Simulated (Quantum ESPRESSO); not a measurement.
# Strain and the band edges of CaC2, part 2 of 3

Aim: how do the band edges of CaC2 move and split under small strains? The cell was relaxed beforehand at this level; its volume lies 4.2 % under that of the starting entry.

Quantum ESPRESSO 7.5; DFT PBEsol, scalar-relativistic, plane waves, PseudoDojo stringent norm-conserving pseudopotentials.

So far. Step 2 (Ground state): At this level the gap is 2.14 eV on the k-mesh of the self-consistent run, which can miss the band edges. Step 3 (Effective masses): The refined gap is 2.130 eV, 12 meV under the value on the ground-state mesh, which misses an extremum.

### 9. Strained cell: along x, +1 %

Input file bands.in:

```
&CONTROL
  verbosity = 'high'
  calculation   = 'bands'
  prefix        = 'x'
  outdir        = './tmp'
  pseudo_dir    = './pseudo'
/
&SYSTEM
  nbnd = 15
  ibrav       = 0
  nat         = 3
  ntyp        = 2
  ecutwfc     = 82.0
  occupations = 'fixed'
/
&ELECTRONS
  diago_full_acc = .true.
  diago_thr_init = 1.0d-9
  conv_thr         = 1.0d-10
  mixing_beta      = 0.7
  electron_maxstep = 100
/
ATOMIC_SPECIES
 Ca     40.0780  Ca.upf
 C      12.0110  C.upf
CELL_PARAMETERS angstrom
    -1.884172828    2.422785114    2.630573866
     1.884172828   -2.422785114    2.630573866
     1.884172828    2.422785114   -2.630573866
ATOMIC_POSITIONS crystal
 Ca     0.000000000   0.000000000   0.000000000
 C      0.370096181   0.500000000   0.870096181
 C      0.629903819   0.500000000   0.129903819
K_POINTS crystal
 4
   0.000000000  0.000000000  0.000000000 1
   0.500000000  0.500000000  0.000000000 1
   0.000000000  0.000000000  0.500000000 1
  -0.265336933  0.265336933 -0.265336933 1
```

The run is started by

```console
> OMP_NUM_THREADS=1 mpirun -n 4 pw.x -nk 4 -in bands.in > bands.out
```

The program printed:

```text
[banner, memory and clock lines left out]
Program PWSCF v.7.5

     Atomic positions and unit cell read from directory:
     ./tmp/x.save/

     Message from routine setup:
     using ibrav=0 with symmetry is DISCOURAGED, use correct ibrav instead

     G-vector sticks info

     bravais-lattice index     =            0
     lattice parameter (alat)  =       7.6388  a.u.
     unit-cell volume          =     324.1475 (a.u.)^3
     number of atoms/cell      =            3
     number of atomic types    =            2
     number of electrons       =        18.00
[...]
k = 0.5363 0.4171 0.7683 (  4054 PWs)   bands (ev):

   -33.8254 -15.0221 -14.9750 -14.9318  -7.5766   0.9801   3.0393   3.3039
     3.7445   6.9357   8.2981  11.6501  11.6537  12.2816  13.6094

          k = 0.5363 0.4171 0.0000 (  4054 PWs)   bands (ev):

   -33.8254 -15.0221 -14.9750 -14.9318  -7.5766   0.9801   3.0393   3.3039
     3.7445   6.9357   8.2981  11.6501  11.6537  12.2816  13.6094

          k = 0.0000-0.4427-0.0000 (  4071 PWs)   bands (ev):

   -33.8334 -15.0139 -14.9928 -14.8401  -7.6186   0.3570   2.8014   3.4574
     4.5202   8.7076   9.7263  10.8679  11.1325  11.6407  12.3343

     XML data file, pseudopotentials, collected wavefunctions
```

Elapsed: 2.2 s, on 4 MPI ranks of Arm Neoverse V1, shared host; peak memory 0.15 GiB; 8.6 s of CPU time.

From the highest filled level of the list; bands 1 to 9 are filled. Levels at the listed points:

| k1 | k2 | k3 | band 7 (eV) | band 8 (eV) | band 9 (eV) | band 10 (eV) | band 11 (eV) | band 12 (eV) |
| --- | --- | --- | --- | --- | --- | --- | --- | --- |
| 0 | 0 | 0 | -2.311 | -0.5827 | -0.3556 | 2.155 | 3.45 | 5.618 |
| 0.5 | 0.5 | 0 | -1.481 | -1.216 | -0.7757 | 2.416 | 3.778 | 7.13 |
| 0 | 0 | 0.5 | -1.481 | -1.216 | -0.7757 | 2.416 | 3.778 | 7.13 |
| -0.2653 | 0.2653 | -0.2653 | -1.719 | -1.063 | 0 | 4.187 | 5.206 | 6.348 |

### 10. Ground state of the strained cell: along x, -1 %

The opposite sign, so that central differences cancel the even orders.

The cell differs from the one that the last finished run ended in (a 4.042 → 4.025 Å, b 4.042 → 4.025 Å, c 4.042 → 4.025 Å, α 124.4 → 125.4°, β 106.4 → 106.0°, γ 98.8 → 98.4°).

Input file relax.in:

```
&CONTROL
  calculation   = 'relax'
  prefix        = 'x'
  outdir        = './tmp'
  pseudo_dir    = './pseudo'
  tprnfor       = .true.
  tstress       = .true.
  forc_conv_thr = 1.5d-04
  etot_conv_thr = 1.0d-06
  nstep         = 40
/
&SYSTEM
  ibrav       = 0
  nat         = 3
  ntyp        = 2
  ecutwfc     = 82.0
  occupations = 'fixed'
  nbnd        = 11
/
&ELECTRONS
  conv_thr         = 1.0d-10
  mixing_beta      = 0.7
  electron_maxstep = 100
/
&IONS
/
ATOMIC_SPECIES
 Ca     40.0780  Ca.upf
 C      12.0110  C.upf
CELL_PARAMETERS angstrom
    -1.846862474    2.422785114    2.630573866
     1.846862474   -2.422785114    2.630573866
     1.846862474    2.422785114   -2.630573866
ATOMIC_POSITIONS crystal
 Ca     0.000000000   0.000000000   0.000000000
 C      0.370160565   0.500000000   0.870160565
 C      0.629839435   0.500000000   0.129839435
K_POINTS automatic
 6 6 6 0 0 0
```

The run is started by

```console
> OMP_NUM_THREADS=1 mpirun -n 4 pw.x -nk 4 -in relax.in > relax.out
```

The program printed:

```text
[banner, memory and clock lines left out]
Program PWSCF v.7.5

     Message from routine setup:
     using ibrav=0 with symmetry is DISCOURAGED, use correct ibrav instead

     G-vector sticks info

     bravais-lattice index     =            0
     lattice parameter (alat)  =       7.6062  a.u.
     unit-cell volume          =     317.7288 (a.u.)^3
     number of atoms/cell      =            3
     number of atomic types    =            2
     number of electrons       =        18.00
[...]
bfgs converged in   4 scf cycles and   2 bfgs steps
     (criteria: energy <  1.0E-06 Ry, force <  1.5E-04 Ry/Bohr)

     End of BFGS Geometry Optimization

     Final energy             =    -101.2891893606 Ry

     File ./tmp/x.bfgs deleted, as requested
Begin final coordinates

ATOMIC_POSITIONS (crystal)
[...]
C                0.3702309704        0.5000000000        0.8702309704
C                0.6297690296        0.5000000000        0.1297690296
End final coordinates

     XML data file, charge density, pseudopotentials, collected wavefunctions
[key lines of the parts left out:]
!    total energy              =    -101.28918936 Ry
convergence has been achieved in   3 iterations
```

It took 37 s on 4 MPI ranks; peak memory 0.15 GiB.

Hardly anything moved in the relaxation; the energy changed by under 0.2 meV an atom.

### 11. Strained cell: along x, -1 %

Edit bands.in of step 9 so:

```diff
@@ -26,9 +26,9 @@
 CELL_PARAMETERS angstrom
-    -1.884172828    2.422785114    2.630573866
-     1.884172828   -2.422785114    2.630573866
-     1.884172828    2.422785114   -2.630573866
+    -1.846862474    2.422785114    2.630573866
+     1.846862474   -2.422785114    2.630573866
+     1.846862474    2.422785114   -2.630573866
 ATOMIC_POSITIONS crystal
  Ca     0.000000000   0.000000000   0.000000000
- C      0.370096181   0.500000000   0.870096181
- C      0.629903819   0.500000000   0.129903819
+ C      0.370230970   0.500000000   0.870230970
+ C      0.629769030   0.500000000   0.129769030
 K_POINTS crystal
```

The run is started by

```console
> OMP_NUM_THREADS=1 mpirun -n 4 pw.x -nk 4 -in bands.in > bands.out
```

The program printed:

```text
[banner, memory and clock lines left out]
Program PWSCF v.7.5

     Atomic positions and unit cell read from directory:
     ./tmp/x.save/

     Message from routine setup:
     using ibrav=0 with symmetry is DISCOURAGED, use correct ibrav instead

     G-vector sticks info

     bravais-lattice index     =            0
     lattice parameter (alat)  =       7.6062  a.u.
     unit-cell volume          =     317.7288 (a.u.)^3
     number of atoms/cell      =            3
     number of atomic types    =            2
     number of electrons       =        18.00
[...]
k = 0.5448 0.4153 0.7650 (  3960 PWs)   bands (ev):

   -33.5560 -14.7751 -14.7145 -14.6761  -7.3984   1.1744   3.1829   3.4875
     3.8520   7.0944   8.4396  11.8917  11.8944  12.6895  14.0179

          k = 0.5448 0.4153 0.0000 (  3960 PWs)   bands (ev):

   -33.5560 -14.7751 -14.7145 -14.6761  -7.3984   1.1744   3.1829   3.4875
     3.8520   7.0944   8.4396  11.8917  11.8944  12.6895  14.0179

          k = 0.0000-0.4408-0.0000 (  3993 PWs)   bands (ev):

   -33.5666 -14.7585 -14.7359 -14.5708  -7.4523   0.4901   2.9408   3.6911
     4.6770   8.9494   9.8683  11.1518  11.4398  11.8532  12.6328

     XML data file, pseudopotentials, collected wavefunctions
```

Elapsed: 2 s, on 4 MPI ranks; peak memory 0.15 GiB; 7.7 s of CPU time.

From the highest filled level of the list; bands 1 to 9 are filled. Levels at the listed points:

| k1 | k2 | k3 | band 7 (eV) | band 8 (eV) | band 9 (eV) | band 10 (eV) | band 11 (eV) | band 12 (eV) |
| --- | --- | --- | --- | --- | --- | --- | --- | --- |
| 0 | 0 | 0 | -2.295 | -0.5516 | -0.2766 | 2.104 | 3.533 | 5.655 |
| 0.5 | 0.5 | 0 | -1.494 | -1.19 | -0.8251 | 2.417 | 3.763 | 7.215 |
| 0 | 0 | 0.5 | -1.494 | -1.19 | -0.8251 | 2.417 | 3.763 | 7.215 |
| -0.2653 | 0.2653 | -0.2653 | -1.736 | -0.9859 | 0 | 4.272 | 5.191 | 6.475 |

### 12. Ground state of the strained cell: along y, +1 %

A stretch along y gives the potentials and stresses for that axis.

The cell differs from the one that the last finished run ended in (a 4.025 → 4.048 Å, b 4.025 → 4.048 Å, c 4.025 → 4.048 Å, α 125.4 → 125.1°, β 106.0 → 105.6°, γ 98.4 → 98.9°).

Edit relax.in of step 10 so:

```diff
@@ -30,5 +30,5 @@
 CELL_PARAMETERS angstrom
-    -1.846862474    2.422785114    2.630573866
-     1.846862474   -2.422785114    2.630573866
-     1.846862474    2.422785114   -2.630573866
+    -1.865517651    2.447012965    2.630573866
+     1.865517651   -2.447012965    2.630573866
+     1.865517651    2.447012965   -2.630573866
 ATOMIC_POSITIONS crystal
```

The run is started by

```console
> OMP_NUM_THREADS=1 mpirun -n 4 pw.x -nk 4 -in relax.in > relax.out
```

The program printed:

```text
[banner, memory and clock lines left out]
Program PWSCF v.7.5

     Message from routine setup:
     using ibrav=0 with symmetry is DISCOURAGED, use correct ibrav instead

     G-vector sticks info

     bravais-lattice index     =            0
     lattice parameter (alat)  =       7.6500  a.u.
     unit-cell volume          =     324.1475 (a.u.)^3
     number of atoms/cell      =            3
     number of atomic types    =            2
     number of electrons       =        18.00
[...]
bfgs converged in   4 scf cycles and   2 bfgs steps
     (criteria: energy <  1.0E-06 Ry, force <  1.5E-04 Ry/Bohr)

     End of BFGS Geometry Optimization

     Final energy             =    -101.2891687621 Ry

     File ./tmp/x.bfgs deleted, as requested
Begin final coordinates

ATOMIC_POSITIONS (crystal)
[...]
C                0.3713511442        0.5000000000        0.8713511442
C                0.6286488558        0.5000000000        0.1286488558
End final coordinates

     XML data file, charge density, pseudopotentials, collected wavefunctions
[key lines of the parts left out:]
!    total energy              =    -101.28916876 Ry
convergence has been achieved in   6 iterations
```

It took 46 s on 4 MPI ranks; peak memory 0.15 GiB; 3 min of CPU time.

The relaxation ends 1.7 meV an atom lower, with a largest force of 0.0012 eV/Å.

### 13. Strained cell: along y, +1 %

Edit bands.in of step 11 so:

```diff
@@ -26,9 +26,9 @@
 CELL_PARAMETERS angstrom
-    -1.846862474    2.422785114    2.630573866
-     1.846862474   -2.422785114    2.630573866
-     1.846862474    2.422785114   -2.630573866
+    -1.865517651    2.447012965    2.630573866
+     1.865517651   -2.447012965    2.630573866
+     1.865517651    2.447012965   -2.630573866
 ATOMIC_POSITIONS crystal
  Ca     0.000000000   0.000000000   0.000000000
- C      0.370230970   0.500000000   0.870230970
- C      0.629769030   0.500000000   0.129769030
+ C      0.371351144   0.500000000   0.871351144
+ C      0.628648856   0.500000000   0.128648856
 K_POINTS crystal
```

The run is started by

```console
> OMP_NUM_THREADS=1 mpirun -n 4 pw.x -nk 4 -in bands.in > bands.out
```

The program printed:

```text
[banner, memory and clock lines left out]
Program PWSCF v.7.5

     Atomic positions and unit cell read from directory:
     ./tmp/x.save/

     Message from routine setup:
     using ibrav=0 with symmetry is DISCOURAGED, use correct ibrav instead

     G-vector sticks info

     bravais-lattice index     =            0
     lattice parameter (alat)  =       7.6500  a.u.
     unit-cell volume          =     324.1475 (a.u.)^3
     number of atoms/cell      =            3
     number of atomic types    =            2
     number of electrons       =        18.00
[...]
k = 0.5425 0.4136 0.7695 (  4072 PWs)   bands (ev):

   -33.8315 -15.0311 -14.9794 -14.9403  -7.5597   0.9987   3.0303   3.3144
     3.6956   6.9557   8.2672  11.5982  11.6490  12.3764  13.6188

          k = 0.5425 0.4136 0.0000 (  4072 PWs)   bands (ev):

   -33.8315 -15.0311 -14.9794 -14.9403  -7.5597   0.9987   3.0303   3.3144
     3.6956   6.9557   8.2672  11.5982  11.6490  12.3764  13.6188

          k =-0.0000-0.4390-0.0000 (  4071 PWs)   bands (ev):

   -33.8406 -15.0162 -14.9985 -14.8461  -7.6146   0.3597   2.7966   3.5291
     4.4805   8.7234   9.6348  10.9221  11.1682  11.6269  12.3030

     XML data file, pseudopotentials, collected wavefunctions
```

Run time: 2.1 s. Hardware: 4 MPI ranks; peak memory 0.15 GiB.

From the highest filled level of the list; bands 1 to 9 are filled. Levels at the listed points:

| k1 | k2 | k3 | band 7 (eV) | band 8 (eV) | band 9 (eV) | band 10 (eV) | band 11 (eV) | band 12 (eV) |
| --- | --- | --- | --- | --- | --- | --- | --- | --- |
| 0 | 0 | 0 | -2.295 | -0.5422 | -0.2683 | 2.148 | 3.557 | 5.662 |
| 0.5 | 0.5 | 0 | -1.45 | -1.166 | -0.7849 | 2.475 | 3.787 | 7.118 |
| 0 | 0 | 0.5 | -1.45 | -1.166 | -0.7849 | 2.475 | 3.787 | 7.118 |
| -0.2653 | 0.2653 | -0.2653 | -1.684 | -0.9514 | 0 | 4.243 | 5.154 | 6.442 |

### 14. Ground state of the strained cell: along y, -1 %

The same strain reversed: the difference of the two runs gives the linear term.

The cell differs from the one that the last finished run ended in (a 4.048 → 4.019 Å, b 4.048 → 4.019 Å, c 4.048 → 4.019 Å, α 125.1 → 124.7°, β 105.6 → 106.7°, γ 98.9 → 98.2°).

Edit relax.in of step 12 so:

```diff
@@ -30,5 +30,5 @@
 CELL_PARAMETERS angstrom
-    -1.865517651    2.447012965    2.630573866
-     1.865517651   -2.447012965    2.630573866
-     1.865517651    2.447012965   -2.630573866
+    -1.865517651    2.398557263    2.630573866
+     1.865517651   -2.398557263    2.630573866
+     1.865517651    2.398557263   -2.630573866
 ATOMIC_POSITIONS crystal
```

The run is started by

```console
> OMP_NUM_THREADS=1 mpirun -n 4 pw.x -nk 4 -in relax.in > relax.out
```

The program printed:

```text
[banner, memory and clock lines left out]
Program PWSCF v.7.5

     Message from routine setup:
     using ibrav=0 with symmetry is DISCOURAGED, use correct ibrav instead

     G-vector sticks info

     bravais-lattice index     =            0
     lattice parameter (alat)  =       7.5950  a.u.
     unit-cell volume          =     317.7288 (a.u.)^3
     number of atoms/cell      =            3
     number of atomic types    =            2
     number of electrons       =        18.00
[...]
bfgs converged in   4 scf cycles and   2 bfgs steps
     (criteria: energy <  1.0E-06 Ry, force <  1.5E-04 Ry/Bohr)

     End of BFGS Geometry Optimization

     Final energy             =    -101.2891443197 Ry

     File ./tmp/x.bfgs deleted, as requested
Begin final coordinates

ATOMIC_POSITIONS (crystal)
[...]
C                0.3689519820        0.5000000000        0.8689519820
C                0.6310480180        0.5000000000        0.1310480180
End final coordinates

     XML data file, charge density, pseudopotentials, collected wavefunctions
[key lines of the parts left out:]
!    total energy              =    -101.28914432 Ry
convergence has been achieved in   6 iterations
```

Elapsed: 45 s, on 4 MPI ranks; peak memory 0.15 GiB.

The relaxation ends 1.8 meV an atom lower, with a largest force of 0.0013 eV/Å.

### 15. Strained cell: along y, -1 %

Edit bands.in of step 13 so:

```diff
@@ -26,9 +26,9 @@
 CELL_PARAMETERS angstrom
-    -1.865517651    2.447012965    2.630573866
-     1.865517651   -2.447012965    2.630573866
-     1.865517651    2.447012965   -2.630573866
+    -1.865517651    2.398557263    2.630573866
+     1.865517651   -2.398557263    2.630573866
+     1.865517651    2.398557263   -2.630573866
 ATOMIC_POSITIONS crystal
  Ca     0.000000000   0.000000000   0.000000000
- C      0.371351144   0.500000000   0.871351144
- C      0.628648856   0.500000000   0.128648856
+ C      0.368951982   0.500000000   0.868951982
+ C      0.631048018   0.500000000   0.131048018
 K_POINTS crystal
```

The run is started by

```console
> OMP_NUM_THREADS=1 mpirun -n 4 pw.x -nk 4 -in bands.in > bands.out
```

The program printed:

```text
[banner, memory and clock lines left out]
Program PWSCF v.7.5

     Atomic positions and unit cell read from directory:
     ./tmp/x.save/

     Message from routine setup:
     using ibrav=0 with symmetry is DISCOURAGED, use correct ibrav instead

     G-vector sticks info

     bravais-lattice index     =            0
     lattice parameter (alat)  =       7.5950  a.u.
     unit-cell volume          =     317.7288 (a.u.)^3
     number of atoms/cell      =            3
     number of atomic types    =            2
     number of electrons       =        18.00
[...]
k = 0.5386 0.4189 0.7639 (  3986 PWs)   bands (ev):

   -33.5500 -14.7655 -14.7103 -14.6681  -7.4160   1.1553   3.1928   3.4768
     3.9043   7.0738   8.4734  11.8961  11.9472  12.5894  14.0064

          k = 0.5386 0.4189 0.0000 (  3986 PWs)   bands (ev):

   -33.5500 -14.7655 -14.7103 -14.6681  -7.4160   1.1553   3.1928   3.4768
     3.9043   7.0738   8.4734  11.8961  11.9472  12.5894  14.0064

          k = 0.0000-0.4446 0.0000 (  3985 PWs)   bands (ev):

   -33.5593 -14.7561 -14.7303 -14.5656  -7.4559   0.4866   2.9463   3.6162
     4.7192   8.9324   9.9625  11.0966  11.4017  11.8676  12.6667

     XML data file, pseudopotentials, collected wavefunctions
```

The job ended after 2 s (4 MPI ranks; peak memory 0.15 GiB; 7.6 s of CPU time).

From the highest filled level of the list; bands 1 to 9 are filled. Levels at the listed points:

| k1 | k2 | k3 | band 7 (eV) | band 8 (eV) | band 9 (eV) | band 10 (eV) | band 11 (eV) | band 12 (eV) |
| --- | --- | --- | --- | --- | --- | --- | --- | --- |
| 0 | 0 | 0 | -2.312 | -0.5946 | -0.3683 | 2.112 | 3.422 | 5.606 |
| 0.5 | 0.5 | 0 | -1.526 | -1.242 | -0.815 | 2.354 | 3.754 | 7.177 |
| 0 | 0 | 0.5 | -1.526 | -1.242 | -0.815 | 2.354 | 3.754 | 7.177 |
| -0.2653 | 0.2653 | -0.2653 | -1.773 | -1.103 | 0 | 4.213 | 5.243 | 6.377 |

### 16. Ground state of the strained cell: along z, +1 %

A stretch along z gives the potentials and stresses for that axis.

The cell differs from the one that the last finished run ended in (a 4.019 → 4.051 Å, b 4.019 → 4.051 Å, c 4.019 → 4.051 Å, α 124.7 → 125.2°, γ 98.2 → 98.0°).

Edit relax.in of step 14 so:

```diff
@@ -30,5 +30,5 @@
 CELL_PARAMETERS angstrom
-    -1.865517651    2.398557263    2.630573866
-     1.865517651   -2.398557263    2.630573866
-     1.865517651    2.398557263   -2.630573866
+    -1.865517651    2.422785114    2.656879605
+     1.865517651   -2.422785114    2.656879605
+     1.865517651    2.422785114   -2.656879605
 ATOMIC_POSITIONS crystal
```

The run is started by

```console
> OMP_NUM_THREADS=1 mpirun -n 4 pw.x -nk 4 -in relax.in > relax.out
```

The program printed:

```text
[banner, memory and clock lines left out]
Program PWSCF v.7.5

     Message from routine setup:
     using ibrav=0 with symmetry is DISCOURAGED, use correct ibrav instead

     G-vector sticks info

     bravais-lattice index     =            0
     lattice parameter (alat)  =       7.6549  a.u.
     unit-cell volume          =     324.1475 (a.u.)^3
     number of atoms/cell      =            3
     number of atomic types    =            2
     number of electrons       =        18.00
[...]
bfgs converged in   3 scf cycles and   1 bfgs steps
     (criteria: energy <  1.0E-06 Ry, force <  1.5E-04 Ry/Bohr)

     End of BFGS Geometry Optimization

     Final energy             =    -101.2891916236 Ry

     File ./tmp/x.bfgs deleted, as requested
Begin final coordinates

ATOMIC_POSITIONS (crystal)
[...]
C                0.3701450731        0.5000000000        0.8701450731
C                0.6298549269        0.5000000000        0.1298549269
End final coordinates

     XML data file, charge density, pseudopotentials, collected wavefunctions
[key lines of the parts left out:]
!    total energy              =    -101.28919162 Ry
convergence has been achieved in   5 iterations
```

It took 29 s on 4 MPI ranks; peak memory 0.15 GiB.

[end of part 2 of 3]

[Launcher and loader lines and one remark on files are left out of these logs.]

[Logs are printed without paths, hosts, clocks, repeated set-up lines and the standing remarks that a program may print on its own settings, such as how far it seeks lower states.]

[Hosts, paths, dates, database ids (printed as entryN), source tags and the programs' standing remarks are cut or masked in the printed files.]
